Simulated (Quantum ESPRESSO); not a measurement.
# VClO: parallel and opposed starts, part 3 of 3

Wanted: the moments of VClO and the energy of each order that was tried.

Quantum ESPRESSO 7.5; PBE with U = 3.2 eV on V d (ortho-atomic projectors); plane waves with GBRV 1.5 PBE potentials, no spin-orbit coupling.

So far, absolute magnetization (μB): step 2 (run 1, typed as ferro ++) 4.19; step 3 (run 2, typed as antiferro +−) 4.15.

### 5. Start 4: antiferro q=(1/2,0,0) +−+−

This order needs a doubled cell of 12 atoms.

File pw.in:

```
&CONTROL
  calculation = 'scf'
  prefix = 'pwscf'
  outdir = './tmp'
  pseudo_dir = './pseudo'
  disk_io = 'nowf'
/
&SYSTEM
  ibrav = 0
  celldm(1) = 8
  nat = 12
  ntyp = 4
  ecutwfc = 40
  ecutrho = 280
  nbnd = 68
  occupations = 'smearing'
  smearing = 'fd'
  degauss = 0.00367493
  nspin = 2
  starting_magnetization(1) = 0.1538
  starting_magnetization(2) = -0.1538
  starting_magnetization(3) = 0
  starting_magnetization(4) = 0
/
&ELECTRONS
  conv_thr = 2.4d-08
  electron_maxstep = 150
  mixing_beta = 0.3
/
ATOMIC_SPECIES
V1     50.9415 v_pbe_v1.4.uspp.F.UPF
V2     50.9415 v_pbe_v1.4.uspp.F.UPF
Cl     35.4500 cl_pbe_v1.4.uspp.F.UPF
O      15.9990 o_pbe_v1.2.uspp.F.UPF
CELL_PARAMETERS alat
   1.5590240528163    0.0000000000000    0.0000000000000
   0.0000000000000    0.8928955938857    0.0000000000000
   0.0000000000000    0.0000000000000    1.8684667057237
ATOMIC_POSITIONS crystal
V1      0.0000000000    0.5000000000    0.1148000000
V2      0.5000000000    0.5000000000    0.1148000000
V1      0.2500000000    0.0000000000    0.8852000000
V2      0.7500000000    0.0000000000    0.8852000000
Cl      0.2500000000    0.5000000000    0.3279000000
Cl      0.7500000000    0.5000000000    0.3279000000
Cl      0.0000000000    0.0000000000    0.6721000000
Cl      0.5000000000    0.0000000000    0.6721000000
O       0.2500000000    0.5000000000    0.9542000000
O       0.7500000000    0.5000000000    0.9542000000
O       0.0000000000    0.0000000000    0.0458000000
O       0.5000000000    0.0000000000    0.0458000000
K_POINTS automatic
4 6 4 0 0 0
HUBBARD {ortho-atomic}
U V1-3d 3.2000
U V2-3d 3.2000
```

The run is started by

```sh
$ OMP_NUM_THREADS=1 mpirun -n 4 pw.x -nk 4 -in pw.in > pw.out
```

The program printed:

```text
     [... lines left out ...]
Program PWSCF v.7.5 starts
     [... lines left out ...]
     number of atoms/cell      =           12
     [... lines left out ...]
     number of electrons       =       104.00
     number of Kohn-Sham states=           68
     kinetic-energy cutoff     =      40.0000  Ry
     charge density cutoff     =     280.0000  Ry
     scf convergence threshold =      2.4E-08
     [... lines left out ...]
      4 Sym. Ops., with inversion, found ( 2 have fractional translation)
     [... lines left out ...]
     number of k points=    40  Fermi-Dirac smearing, width (Ry)=  0.0037
     [... lines left out ...]
     iteration # 24     ecut=    40.00 Ry     beta= 0.30
     [... lines left out ...]
     Magnetic moment per site  (integrated on atomic sphere of radius R)
     atom   1 (R=0.192)  charge=  9.7229  magn=  1.5178
     atom   2 (R=0.192)  charge=  9.7228  magn= -1.5178
     atom   3 (R=0.192)  charge=  9.7229  magn=  1.5178
     atom   4 (R=0.192)  charge=  9.7228  magn= -1.5178
     atom   5 (R=0.230)  charge=  5.1731  magn= -0.0022
     atom   6 (R=0.230)  charge=  5.1731  magn=  0.0022
     atom   7 (R=0.230)  charge=  5.1731  magn= -0.0022
     atom   8 (R=0.230)  charge=  5.1731  magn=  0.0022
     atom   9 (R=0.192)  charge=  5.4994  magn= -0.0097
     atom  10 (R=0.192)  charge=  5.4994  magn=  0.0097
     atom  11 (R=0.192)  charge=  5.4994  magn= -0.0097
     atom  12 (R=0.192)  charge=  5.4994  magn=  0.0097
     [... lines left out ...]
     Tr[ns(  1)] (up, down, total) =   2.64697  0.67052  3.31749
     [... lines left out ...]
     Tr[ns(  2)] (up, down, total) =   0.67052  2.64696  3.31748
     [... lines left out ...]
     Tr[ns(  3)] (up, down, total) =   2.64697  0.67052  3.31749
     [... lines left out ...]
     Tr[ns(  4)] (up, down, total) =   0.67052  2.64696  3.31748
     [... lines left out ...]
     the Fermi energy is     7.2314 ev
!    total energy              =    -843.08775381 Ry
     estimated scf accuracy    <       0.00000002 Ry
     smearing contrib. (-TS)   =      -0.00000000 Ry
     [... lines left out ...]
     total magnetization       =     0.00 Bohr mag/cell
     absolute magnetization    =     8.36 Bohr mag/cell
     convergence has been achieved in  24 iterations
```

Wall time 3.9 min (4 MPI ranks of Intel Xeon 6975P-C (Granite Rapids), shared host); peak memory 1.5 GiB.

Read from the output:

| Quantity | Value |
| --- | --- |
| smearing term TS | 9.94e-9 eV |
| magnetization | 0 μB |
| absolute magnetization | 8.361 μB |
| final state | antiferromagnetic |
| largest moment | 1.518 μB |

### 6. Start 5: no spin polarisation

File pw.in:

```
&CONTROL
  calculation = 'scf'
  prefix = 'pwscf'
  outdir = './tmp'
  pseudo_dir = './pseudo'
  disk_io = 'nowf'
/
&SYSTEM
  ibrav = 0
  celldm(1) = 8
  nat = 6
  ntyp = 3
  ecutwfc = 40
  ecutrho = 280
  nbnd = 36
  occupations = 'smearing'
  smearing = 'fd'
  degauss = 0.00367493
/
&ELECTRONS
  conv_thr = 1.2d-08
  electron_maxstep = 150
  mixing_beta = 0.3
/
ATOMIC_SPECIES
V      50.9415 v_pbe_v1.4.uspp.F.UPF
Cl     35.4500 cl_pbe_v1.4.uspp.F.UPF
O      15.9990 o_pbe_v1.2.uspp.F.UPF
CELL_PARAMETERS alat
   0.7795120264081    0.0000000000000    0.0000000000000
   0.0000000000000    0.8928955938857    0.0000000000000
   0.0000000000000    0.0000000000000    1.8684667057237
ATOMIC_POSITIONS crystal
V       0.0000000000    0.5000000000    0.1148000000
V       0.5000000000    0.0000000000    0.8852000000
Cl      0.5000000000    0.5000000000    0.3279000000
Cl      0.0000000000    0.0000000000    0.6721000000
O       0.5000000000    0.5000000000    0.9542000000
O       0.0000000000    0.0000000000    0.0458000000
K_POINTS automatic
8 6 4 0 0 0
HUBBARD {ortho-atomic}
U V-3d 3.2000
```

The program printed:

```text
     [... lines left out ...]
Program PWSCF v.7.5 starts
     [... lines left out ...]
     number of atoms/cell      =            6
     [... lines left out ...]
     number of electrons       =        52.00
     number of Kohn-Sham states=           36
     kinetic-energy cutoff     =      40.0000  Ry
     charge density cutoff     =     280.0000  Ry
     scf convergence threshold =      1.2E-08
     [... lines left out ...]
      8 Sym. Ops., with inversion, found ( 4 have fractional translation)
     [... lines left out ...]
     number of k points=    60  Fermi-Dirac smearing, width (Ry)=  0.0037
     [... lines left out ...]
     iteration # 16     ecut=    40.00 Ry     beta= 0.30
     [... lines left out ...]
     Tr[ns(  1)] =   3.38785
     [... lines left out ...]
     Tr[ns(  2)] =   3.38785
     [... lines left out ...]
     the Fermi energy is     7.4911 ev
!    total energy              =    -421.31746608 Ry
     estimated scf accuracy    <          5.1E-09 Ry
     smearing contrib. (-TS)   =      -0.00002297 Ry
     [... lines left out ...]
     convergence has been achieved in  16 iterations
```

It took 24 s on 4 MPI ranks; peak memory 0.66 GiB.

This step gave:

| Item | Value |
| --- | --- |
| smearing term TS | 3.13e-4 eV |
| final state | non-magnetic (no spin polarisation) |

### 7. Ranking

An order is kept where moments of 0.15 μB or more survive with the typed signs; meshes match where a doubled cell samples the same k points as the first cell.

Orders:

```tsv
start	final state	typed order kept	energy over the lowest (meV a seeded atom)	largest site moment (μB)	net moment (μB a cell of the first run)	mesh matched	CPU time (s)
ferro ++	ferromagnetic	yes	6.07	1.54	4	yes	205
antiferro +-	antiferromagnetic	yes	17.62	1.517	0	yes	179.2
antiferro q=(0,1/2,0) +-+-	antiferromagnetic	yes	0	1.531	0	yes	680.4
antiferro q=(1/2,0,0) +-+-	antiferromagnetic	yes	5.515	1.518	0	yes	944.9
no spin polarisation	non-magnetic	-	1546	0	0	yes	93.73
```

### 8. Occupations of the corrected shells in the lowest state

Occupations of the Hubbard shells:

```tsv
block	type	shell	spin	electrons	occupation numbers
1	V1	3d	up	2.655	0.139 0.266 0.267 0.991 0.991
1	V1	3d	down	0.6646	0.064 0.075 0.101 0.212 0.213
2	V2	3d	up	0.6646	0.064 0.075 0.101 0.212 0.213
2	V2	3d	down	2.655	0.139 0.266 0.267 0.991 0.991
3	V1	3d	up	2.655	0.139 0.266 0.267 0.991 0.991
3	V1	3d	down	0.6646	0.064 0.075 0.101 0.212 0.213
4	V2	3d	up	0.6646	0.064 0.075 0.101 0.212 0.213
4	V2	3d	down	2.655	0.139 0.266 0.267 0.991 0.991
```

### 9. Summary of results

| Item | Value |
| --- | --- |
| lowest state found | antiferromagnetic (from antiferro q=(0,1/2,0) +-+-) |
| largest site moment | 1.53 μB |
| next state with moments | antiferromagnetic, 5.52 meV a seeded atom higher |
| state without moments (under the same U) | 1546 meV a seeded atom higher |

What this shows: Under a U the spinless run pays the Hubbard penalty of a partly filled shell, so its energy overstates what forming the moments gains. Only these 5 starts were compared; other wavevectors, canted and longer-period orders were not.

[Logs and program files are shortened in this print: banners, set-up blocks, solver, clock and traceback lines can be left out without a mark of their own.]

[Logs are printed without paths, hosts, clocks, repeated set-up lines and the standing remarks that a program may print on its own settings, such as how far it seeks lower states.]

[Hosts, paths, dates, database ids (printed as entryN), source tags and the programs' standing remarks are cut or masked in the printed files.]

[Where a cell is said to come from a database of computed structures, the database is the Materials Project.]
